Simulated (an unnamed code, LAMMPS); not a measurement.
# Liquid K2CO3 at 1190 K (108 atoms) in motion

Wanted: a short trajectory of liquid K2CO3 at 1190 K (108 atoms) with its pair distributions.

Method: Kohn-Sham DFT, PBE, PAW (set soft_2), plane waves, in the unnamed code.

Report form: the programs' logs are mostly left out.

## 1. Starting point

The cell holds 108 atoms: 18 C, 54 O and 36 K. Its edges and angles: a = 12.955 Å, b = 12.955 Å, c = 12.955 Å, α = 90.0°, β = 90.0°, γ = 90.0°. 36 K+, 18 CO3 2- placed at random, at 1.9 g/cm³; overlaps pushed apart, then 10 ps at 1590 K with harmonic planar carbonate ions with charges +1 on C and -1 on O; Joung-Cheatham ions (J. Phys. Chem. B 112, 9020 (2008)); charges of ions scaled by 0.8. Snapshot after 20 ps at 1190 K and fixed volume. The starting density is a measured one.

What the set-up can't give: The network of bonds at the start is that of the classical potential that made the cell. Only the Γ point is sampled, in a cell whose shortest periodic width is 13 Å.

## 2. The classical run that made the cell

A classical potential makes the cell.

This step: classical MD, harmonic planar carbonate ions with charges +1 on C and -1 on O; Joung-Cheatham ions (J. Phys. Chem. B 112, 9020 (2008)); charges of ions scaled by 0.8 (LAMMPS 22 Jul 2025 - Update 4).

Contents of in.lmp:

```
# liquid K2CO3
units real
atom_style full
boundary p p p
bond_style harmonic
angle_style harmonic
dihedral_style opls
improper_style harmonic
special_bonds lj 0 0 0.5 coul 0 0 0.75
read_data data.lmp
neigh_modify delay 0 every 1 check yes one 4000
comm_modify cutoff 12.0
timestep 0.5
thermo_style custom step time temp pe press density
thermo_modify norm yes
# push overlapping molecules apart
pair_style soft 2.6
pair_coeff * * 0.0
variable a equal ramp(1,60)
fix ad all adapt 1 pair soft a * * v_a
velocity all create 1590 323149 mom yes dist gaussian
fix lim all nve/limit 0.03
fix lan all langevin 1590 1590 50 323150 zero yes
thermo 1000
run 3000 post no
unfix ad
pair_style lj/cut/coul/long 9.0
pair_modify mix arithmetic tail yes
pair_coeff 1 1 0.0860 3.4000   # C
pair_coeff 2 2 0.1553 3.1660   # O
pair_coeff 3 3 0.4297 2.8384   # K
kspace_style pppm 1.0e-4
thermo 100
minimize 1e-5 1e-3 300 3000
# [... 15 lines left out ...]
compute msd all msd com yes
thermo 5000
fix md all nvt temp 1190 1190 100
run 20000 post no
print "== T1190: mean square displacement over the hold $(c_msd[4]:%.2f) A^2"
unfix md
uncompute msd
write_dump all custom T1190.dump id type xs ys zs modify sort id
```

Run with:

```console
$ lmp -in in.lmp -log none -nocite
```

The input also reads data.lmp (atoms, bonds and types; not printed here).

## 3. Single point at the start

A single point comes first, to see the forces before anything moves.

Contents of input.yaml:

```yaml
crystal:
  lattice:
    - [12.95478, 0.0, 0.0]
    - [0.0, 12.95478, 0.0]
    - [0.0, 0.0, 12.95478]
  atoms:
    - { symbol: C, position: [0.11771, 0.62179, 0.88285] }
    - { symbol: O, position: [0.10329, 0.61632, 0.78582] }
    - { symbol: O, position: [0.18994, 0.58325, 0.92346] }
    - { symbol: O, position: [0.03535, 0.6168, 0.93196] }
    - { symbol: C, position: [0.49804, 0.57182, 0.15168] }
    - { symbol: O, position: [0.4021, 0.59361, 0.12716] }
    - { symbol: O, position: [0.53901, 0.48762, 0.11345] }
    - { symbol: O, position: [0.5455, 0.63756, 0.20298] }
    - { symbol: C, position: [0.72202, 0.99687, 0.99667] }
    - { symbol: O, position: [0.69067, 0.96939, 0.08896] }
    - { symbol: O, position: [0.66998, 0.06339, 0.94082] }
    - { symbol: O, position: [0.80726, 0.97946, 0.96424] }
    - { symbol: C, position: [0.93651, 0.13228, 0.42291] }
    - { symbol: O, position: [0.86641, 0.06092, 0.37935] }
    - { symbol: O, position: [0.95712, 0.12497, 0.52328] }
    - { symbol: O, position: [0.01039, 0.16488, 0.36803] }
    - { symbol: C, position: [0.30309, 0.75888, 0.46617] }
    - { symbol: O, position: [0.36812, 0.69352, 0.41889] }
    - { symbol: O, position: [0.25605, 0.73401, 0.55572] }
    - { symbol: O, position: [0.25705, 0.84494, 0.43139] }
    - { symbol: C, position: [0.44409, 0.22865, 0.25929] }
    - { symbol: O, position: [0.39791, 0.25265, 0.34334] }
    - { symbol: O, position: [0.44389, 0.29573, 0.18573] }
    - { symbol: O, position: [0.50255, 0.15778, 0.2669] }
    - { symbol: C, position: [0.27771, 0.08452, 0.65306] }
    - { symbol: O, position: [0.37236, 0.05862, 0.62632] }
    - { symbol: O, position: [0.20423, 0.06831, 0.59256] }
    - { symbol: O, position: [0.2685, 0.12287, 0.74229] }
    - { symbol: C, position: [0.59965, 0.69429, 0.83777] }
    - { symbol: O, position: [0.69972, 0.68327, 0.82058] }
    - { symbol: O, position: [0.55131, 0.6967, 0.76094] }
    - { symbol: O, position: [0.56806, 0.6733, 0.92886] }
    - { symbol: C, position: [0.25318, 0.89544, 0.06863] }
    - { symbol: O, position: [0.28466, 0.97571, 0.02076] }
    - { symbol: O, position: [0.28806, 0.88431, 0.16194] }
    - { symbol: O, position: [0.17168, 0.83972, 0.04589] }
    - { symbol: C, position: [0.96615, 0.88833, 0.71227] }
    - { symbol: O, position: [0.91718, 0.97476, 0.69914] }
    - { symbol: O, position: [0.97868, 0.87, 0.81298] }
    - { symbol: O, position: [0.97575, 0.83003, 0.63238] }
    - { symbol: C, position: [0.59575, 0.9203, 0.50703] }
    - { symbol: O, position: [0.625, 0.01456, 0.51571] }
    - { symbol: O, position: [0.64662, 0.84, 0.5401] }
    - { symbol: O, position: [0.52698, 0.90705, 0.4464] }
    - { symbol: C, position: [0.87636, 0.78036, 0.25511] }
    - { symbol: O, position: [0.89226, 0.71583, 0.1844] }
    - { symbol: O, position: [0.78905, 0.76174, 0.29711] }
    - { symbol: O, position: [0.93826, 0.83256, 0.29536] }
    - { symbol: C, position: [0.88532, 0.36552, 0.18822] }
    - { symbol: O, position: [0.89608, 0.45892, 0.20339] }
    - { symbol: O, position: [0.82293, 0.34929, 0.1029] }
    - { symbol: O, position: [0.86267, 0.30654, 0.26434] }
    - { symbol: C, position: [0.46535, 0.34111, 0.79761] }
    - { symbol: O, position: [0.39908, 0.39158, 0.75768] }
    - { symbol: O, position: [0.53453, 0.3198, 0.72769] }
    - { symbol: O, position: [0.45288, 0.28043, 0.87783] }
    - { symbol: C, position: [0.89284, 0.39929, 0.70986] }
    - { symbol: O, position: [0.95557, 0.33105, 0.73991] }
    - { symbol: O, position: [0.81561, 0.42451, 0.76595] }
    - { symbol: O, position: [0.90982, 0.44682, 0.62643] }
    - { symbol: C, position: [0.12197, 0.23047, 0.04165] }
    - { symbol: O, position: [0.07341, 0.22255, 0.96094] }
    - { symbol: O, position: [0.15899, 0.31101, 0.06362] }
    - { symbol: O, position: [0.11999, 0.16757, 0.10588] }
    - { symbol: C, position: [0.62974, 0.44267, 0.46439] }
    - { symbol: O, position: [0.63735, 0.53415, 0.44082] }
    - { symbol: O, position: [0.54509, 0.41469, 0.49353] }
    - { symbol: O, position: [0.69557, 0.38736, 0.43192] }
    - { symbol: C, position: [0.16668, 0.52881, 0.36361] }
    - { symbol: O, position: [0.10089, 0.61101, 0.35404] }
    - { symbol: O, position: [0.17285, 0.47181, 0.44706] }
    - { symbol: O, position: [0.20994, 0.5053, 0.27652] }
    - { symbol: K, position: [0.34717, 0.03855, 0.41454] }
    - { symbol: K, position: [0.76234, 0.18696, 0.77823] }
    - { symbol: K, position: [0.72478, 0.58496, 0.09741] }
    - { symbol: K, position: [0.08936, 0.94529, 0.24988] }
    - { symbol: K, position: [0.69022, 0.98477, 0.29413] }
    - { symbol: K, position: [0.31596, 0.43267, 0.07915] }
    [... 24 atom lines left out ...]
    - { symbol: K, position: [0.05275, 0.58377, 0.13244] }
    - { symbol: K, position: [0.62466, 0.38229, 0.25384] }
    - { symbol: K, position: [0.91889, 0.34669, 0.43949] }
    - { symbol: K, position: [0.9011, 0.63359, 0.7653] }
    - { symbol: K, position: [0.83964, 0.58056, 0.36546] }
    - { symbol: K, position: [0.06395, 0.93476, 0.48037] }
kpoints:
  mp_grid: { grid: [1, 1, 1] }
hamiltonian:
  xc: pbe
scf:
  occupations: { method: gaussian, width: 0.025 }
output:
  forces: true
  stress: true
```

Run with:

```console
$ dft run input.yaml --threads 5 --pin off --max-ram 81920MiB --backend cuda --events-out ev --progress --plain --runs-dir out
```

The job ended after 3 s (1 × NVIDIA H100 80GB HBM3 with 5 threads of AMD EPYC 7R13 (Zen 3), shared host; peak memory 1.2 GiB; 4.5 s of CPU time).

That memory is the host's; the program planned up to 5 GiB on the GPU.

Numbers from this run:

| Item | Value |
| --- | --- |
| free energy | -90546.7550 eV |
| free energy per atom | -838.3959 eV/atom |
| SCF cycles | 11 |
| pressure | 3.88 GPa |
| r.m.s. force component | 2.456 eV/Å |
| longest force | 12.64 eV/Å |
| Fermi energy | 4.305 eV |

The r.m.s. force component of 2.5 eV/Å and the pressure of 3.9 GPa set the starting point.

Neighbours are counted within 3.58 Å (O-K), 1.73 Å (O-C).

Length of the force by element and coordination:

```csv
element,coordination,atoms,mean length of the force (eV/Å),spread,least,most
C,all,18,4.84,1.90,0.715,8.27
K,all,36,0.626,0.294,0.235,1.31
K,5,6,0.574,0.257,0.241,1.06
K,6,18,0.651,0.335,0.235,1.20
K,7,7,0.554,0.113,0.413,0.725
K,8,3,0.742,0.410,0.364,1.31
K,10,2,0.640,0.0216,0.618,0.661
O,all,54,4.19,3.05,0.330,12.6
O,3,1,9.42,0,9.42,9.42
O,4,7,2.78,1.61,0.864,6.25
O,5,26,4.48,3.11,0.891,12.6
O,6,16,4.18,3.17,0.855,11.7
O,7,4,3.51,2.64,0.330,7.53
```

## 4. Dynamics at 1190 K

A Nosé–Hoover thermostat steers the temperature while disturbing the dynamics little. The time step is 1.0 fs.

Changes to input.yaml since step 3:

```diff
@@ -16 +16,8 @@
   stress: true
+md:
+  timestep: 1.0
+  n_steps: 1580
+  ensemble: nvt_nose_hoover
+  temperature: 1190
+  initial_velocities: maxwell_boltzmann
+  seed: 8247
```

The job ended after 20 min (1 × NVIDIA H100 80GB HBM3 with 5 threads; peak memory 1.6 GiB; 39 min of CPU time).

That memory is the host's; the program planned up to 5 GiB on the GPU.

The program notes that the SCF threshold is loose for the stress and it switched symmetry off.

Rows from the run:

```csv
time (fs),T (K),potential (meV/atom),conserved (meV/atom)
0.0,1190,0.0,0.00
105.0,1317,-50.4,-0.48
211.0,1376,-84.5,-0.60
316.0,1273,-89.4,-0.50
421.0,1071,-73.2,-0.45
527.0,1176,-85.1,-0.52
632.0,1263,-74.5,-0.55
737.0,1337,-65.1,-0.47
843.0,1334,-79.9,-0.58
948.0,1127,-74.4,-0.52
1053.0,1008,-57.4,-0.36
1159.0,1135,-59.4,-0.36
1264.0,1116,-47.5,-0.38
1369.0,1137,-48.9,-0.31
1475.0,1116,-59.2,-0.51
1580.0,1157,-71.5,-0.54
```

Mean square displacement from the first frame to the last: C 2.0 Å², O 4.4 Å², K 4.5 Å².

Table of mean square displacement by time lag:

```csv
time lag (fs),C (Å²),K (Å²),O (Å²)
1,3.1e-4,6.1e-5,2.0e-4
33,0.0527,0.0633,0.103
66,0.155,0.220,0.320
99,0.253,0.407,0.560
132,0.337,0.580,0.785
165,0.408,0.724,0.961
198,0.476,0.842,1.12
231,0.548,0.946,1.28
264,0.608,1.05,1.42
296,0.657,1.15,1.55
329,0.704,1.25,1.68
362,0.753,1.35,1.80
395,0.810,1.44,1.92
428,0.866,1.53,2.03
461,0.915,1.63,2.14
494,0.956,1.73,2.24
527,0.992,1.82,2.34
559,1.02,1.92,2.43
592,1.06,2.01,2.53
625,1.08,2.10,2.61
658,1.10,2.19,2.69
691,1.12,2.27,2.78
724,1.14,2.34,2.86
757,1.15,2.40,2.94
790,1.17,2.47,3.00
```

The vibrational density of states has structure finer than the step of the table below, so its rows give means over 50 cm⁻¹, whole bins alone (the curve runs from 0 to 1490 cm⁻¹). Peaks (cm⁻¹: height): C 131.8: 0.14, 830.6: 1.03, 1305.3: 0.587; K 79.1: 1.66; O 118.7: 1.34, 659.2: 1.95, 988.8: 1.52.

From 1265 steps of 1.0 fs, resolution about 26 cm-1. Vibrational density of states against wavenumber; means over each step; values in 1e-3 per cm⁻¹:

```csv
wavenumber (cm⁻¹),C,K,O
50,0.128,1.29,1.15
100,0.137,1.56,1.28
150,0.127,1.09,1.19
200,0.0785,0.441,0.697
250,0.0301,0.177,0.270
300,0.0108,0.0697,0.109
350,0.00421,0.0286,0.0580
400,0.00250,0.0149,0.0321
450,0.00182,0.00777,0.0269
500,0.00222,0.00449,0.0318
550,0.00414,0.00249,0.0442
600,0.0268,0.00166,0.302
650,0.104,0.00176,1.56
700,0.0563,8.3e-4,0.353
750,0.0689,5.7e-4,0.0536
800,0.592,6.5e-4,0.175
850,0.583,6.2e-4,0.178
900,0.0830,3.0e-4,0.0885
950,0.0413,3.9e-4,0.545
1000,0.0253,5.0e-4,1.19
1050,0.0201,1.8e-4,0.203
1100,0.0273,1.4e-4,0.0552
1150,0.0559,1.1e-4,0.0381
1200,0.161,1.5e-4,0.0718
1250,0.425,2.7e-4,0.167
1300,0.559,3.2e-4,0.213
1350,0.442,2.5e-4,0.164
1400,0.162,9.0e-5,0.0676
1450,0.0395,2.9e-5,0.0179
```

Over the second half of 1580 fs the temperature averages 1187 K with swings of 83 K r.m.s. The conserved energy stays within 0.78 meV/atom, peak to peak. From first frame to last K has the largest mean square displacement, 4.5 Å² at the end; the farthest move is 4.48 Å. The slope of the later half of the mean square displacement gives diffusion coefficients of about 4.6e-5 cm²/s (O); over so short a run these are rough. The most distinct maxima of the vibrational density of states (C) lie at 132, 831 and 1305 cm⁻¹, the highest at 831 cm⁻¹. The count of bonds goes from 285 in the first frame to 269 in the last, by one set of cutoffs: 132 pairs passed out of them and 116 came within. The run spans 1.58 ps, short against slow rearrangements.

## 5. Structure statistics late in the run

The g(r) is a mean over the second half; what follows it is taken at the last frame.

Bonds before and after, by the cutoffs listed below:

```csv
pair,bonds before,bonds after,mean before (Å),mean after (Å),spread before (Å),spread after (Å)
O-K,231,215,3.010,2.934,0.292,0.296
O-C,54,54,1.274,1.322,0.057,0.058
```

Density 1.9 g/cm³, 20.13 Å³ an atom.

Mean of 14 frames. g(r), total and by pair (bins of 0.2 Å):

```csv
r (Å),total,O-O,O-K,O-C,K-K,K-C,C-C
1.10,0.10,0.00,0.00,0.60,0.00,0.00,0.00
1.30,4.12,0.00,0.00,24.70,0.00,0.00,0.00
1.50,0.41,0.00,0.00,2.45,0.00,0.00,0.00
1.70,0.01,0.00,0.00,0.05,0.00,0.00,0.00
1.90,0.00,0.01,0.00,0.00,0.00,0.00,0.00
2.10,0.35,1.38,0.01,0.00,0.00,0.00,0.00
2.30,1.22,4.39,0.38,0.00,0.00,0.00,0.00
2.50,0.80,0.42,2.06,0.00,0.00,0.06,0.00
2.70,1.09,0.04,3.02,0.02,0.00,0.65,0.00
2.90,1.06,0.08,2.37,0.01,0.12,2.07,0.00
3.10,0.94,0.18,1.67,0.01,0.33,2.68,0.00
3.30,0.90,0.34,1.25,0.09,0.73,2.71,0.00
3.50,0.83,0.61,0.78,0.17,1.10,2.44,0.00
3.70,0.90,0.78,0.79,0.36,1.37,2.07,0.03
3.90,0.95,0.83,0.84,0.58,1.65,1.52,0.28
4.10,0.99,1.00,0.87,0.78,1.78,1.07,0.41
4.30,1.05,1.06,1.01,1.15,1.45,0.73,0.61
4.50,1.10,1.17,1.07,1.35,1.30,0.55,0.86
4.70,1.06,1.19,0.94,1.43,1.19,0.41,1.19
4.90,0.99,1.12,0.80,1.39,1.08,0.37,1.55
5.10,0.99,1.23,0.73,1.40,0.93,0.41,2.01
5.30,0.99,1.22,0.69,1.52,0.82,0.42,2.19
5.50,1.02,1.23,0.79,1.46,0.91,0.49,2.04
5.70,1.06,1.27,0.91,1.30,0.83,0.69,1.95
5.90,0.99,1.08,0.93,1.13,0.87,0.80,1.36
6.10,1.08,1.08,1.07,1.19,0.97,1.00,1.23
6.30,1.02,1.03,1.02,1.06,0.90,1.08,1.07
```

Bonds by pair of elements; cutoffs follow the first minimum of g(r), held within bounds set by covalent radii, and pairs that aren't listed don't count as bonded:

```csv
pair A-B,cutoff (Å),bonds,mean length (Å),spread (Å),shortest (Å),B about A,A about B
O-K,3.58,215,2.93,0.296,2.24,3.98,5.97
O-C,1.73,54,1.32,0.058,1.21,1,3
```

How many atoms have how many bonded neighbours:

```csv
element,mean,3,4,5,6,7,8,9
C,3,18,0,0,0,0,0,0
K,5.97,0,2,17,5,5,6,1
O,4.98,1,13,28,10,2,0,0
```

Bond angles (no mean is given where the spread exceeds 20°):

```csv
angle,count,mean (°),spread (°)
K-O-K,338,-,-
C-O-K,215,-,-
O-C-O,54,119,5.8
```

Bond length by coordination (bonds to H left out):

```csv
element,coordination,atoms,mean bond length (Å)
K,4,2,2.63
K,5,17,2.85
K,6,5,3.00
K,7,5,2.97
K,8,6,3.04
K,9,1,3.02
O,3,1,2.37
O,4,13,2.43
O,5,28,2.59
O,6,10,2.77
O,7,2,2.92
```

First main peaks of g(r), for some of the pairs, lie near 2.3 Å (O-O), 2.8 Å (O-K), 1.3 Å (O-C), 4.1 Å (K-K) and 3.3 Å (K-C). With the cutoffs above, all C atoms have 3, 47 % of K atoms have 5 and 52 % of O atoms have 5 bonded neighbours.

(Part 1 of 2 ends here.)

[Logs are printed without paths, hosts, clocks, repeated set-up lines and the standing remarks that a program may print on its own settings, such as how far it seeks lower states.]

[Hosts, paths, dates, database ids (printed as entryN), source tags and the programs' standing remarks are cut or masked in the printed files.]
